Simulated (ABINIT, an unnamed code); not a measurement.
Planning a run of ABINIT 10.8.3.22 (patched build) on BAs (F-43m). The input:

```
acell 3*1.0 Angstrom
rprim 
  -0.000000000000 2.388500000000 2.388500000000
  2.388500000000 -0.000000000000 2.388500000000
  2.388500000000 2.388500000000 -0.000000000000
ntypat 2
znucl 5 33
natom 2
typat 1 2
xred 
  0.000000000000 0.000000000000 0.000000000000
  0.250000000000 0.250000000000 0.250000000000
pp_dirpath "pseudos"
pseudos "B.upf, As.upf"
ecut 34
ngkpt 8 8 8
nshiftk 1
shiftk 0.11 0.21 0.31
kptopt 3
chksymbreak 0
istwfk *1
occopt 1
irdwfk 1
optdriver 99
bs_calctype 1
mbpt_sciss 0.886 eV
bs_loband 7
nband 13
bs_exchange_term 1
bs_coulomb_term 21
bs_coupling 0
bs_algorithm 2
bs_freq_mesh 0 10 0.1 eV
zcut 0.15 eV
ecuteps 3
ecutwfn 17
inclvkb 2
mdf_epsinf 9.77
irdden 1
bs_haydock_niter 300
bs_haydock_tol -0.02 0
indata_prefix "in"
outdata_prefix "out"
tmpdata_prefix "tmp"
```

```sh
abinit run.abi > log
```

**Question.** Estimate wall time and host memory on 1 MPI rank of Arm Neoverse V1, shared host.

It took 20 min; on shared hardware allow 9.9 min to 40 min. Peak host memory was 1.1 GiB.

The kernel grows as the square of the matrix size, and full diagonalisation as its cube.

[Paths, hosts, dates, memory and timing lines, banners, echoed tables and standing remarks are left out of the program output.]

[Logs are printed without paths, hosts, clocks, repeated set-up lines and the standing remarks that a program may print on its own settings, such as how far it seeks lower states.]

[Runs of the session that timed out or met a known fault of the program may be left out.]

[Hosts, paths, dates, database ids (printed as entryN), source tags and the programs' standing remarks are cut or masked in the printed files.]

[G0W0 gaps are taken among the corrected bands and points alone; a level outside them can change the order at an edge.]

[Where the unnamed code stands beside ABINIT at settings called matched, ABINIT's density can come from a denser mesh and the files from another edition; pairs whose starting gaps differed by over 0.03 eV were left out, so agreement reads better than it is.]
